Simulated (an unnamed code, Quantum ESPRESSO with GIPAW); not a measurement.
# CO2: what the 13C spectrum says of the structure

A crystal of composition CO2 (one database entry, not always the ambient form) has the 13C spectrum and parameters below, calculated by GIPAW (PBEsol; shifts against TMS, scatter of the reference line 0.8 ppm; spans on the shift scale).

Simulated spectrum: 13C MAS at 30 kHz, 11.7 T (125.3 MHz), lines broadened by 1.8 ppm; rigid lattice, with dipolar and J couplings left out. Lines over 1.5 % of the strongest (ppm: area): 363.6: 0.08, 124.1: 1.00, -115.3: 0.06.

| line | δ_iso (ppm) | relative area | span (ppm) | skew |
| --- | --- | --- | --- | --- |
| A | 124.2 | 3 | 349.6 | 1.00 |
| B | 124.0 | 1 | 348.7 | 1.00 |

**Question.** What do these values say of the surroundings and site symmetry of C?

B: skew ±1 point to an axis of order three or more. The areas settle A and B, whose multiplicities are unique. C(2) lies on an axis of order three or more, which demands an axial or isotropic tensor. The structure behind these values (space group R-3c; other structures could give like values):

```
line  surroundings  neighbours  bonds (Å)  site symmetry
   A           CO2           2      1.170              2
   B           CO2           2      1.170             -3
```

Wall times in the study that this comes from, which may hold more runs than are used here (PBEsol, CO2, 24 atoms, k-mesh 3×3×3, cutoff 55 Ry), all on 4 MPI ranks of Arm Neoverse V1, shared host:

| program | run | wall time |
| --- | --- | --- |
| Quantum ESPRESSO's pw.x | SCF | 8.7 min |
| Quantum ESPRESSO's gipaw.x | NMR shieldings | 21 min |

Each time is that of one step. Some steps read the files of earlier runs, which need not all be listed here.

[Banner, clock, file and message-heading lines were taken out of the pw.x and gipaw.x logs.]

[Logs are printed without paths, hosts, clocks, repeated set-up lines and the standing remarks that a program may print on its own settings, such as how far it seeks lower states.]

[Hosts, paths, dates, database ids (printed as entryN), source tags and the programs' standing remarks are cut or masked in the printed files.]

[This study's Quantum ESPRESSO runs used a patched development version (8.0dev).]
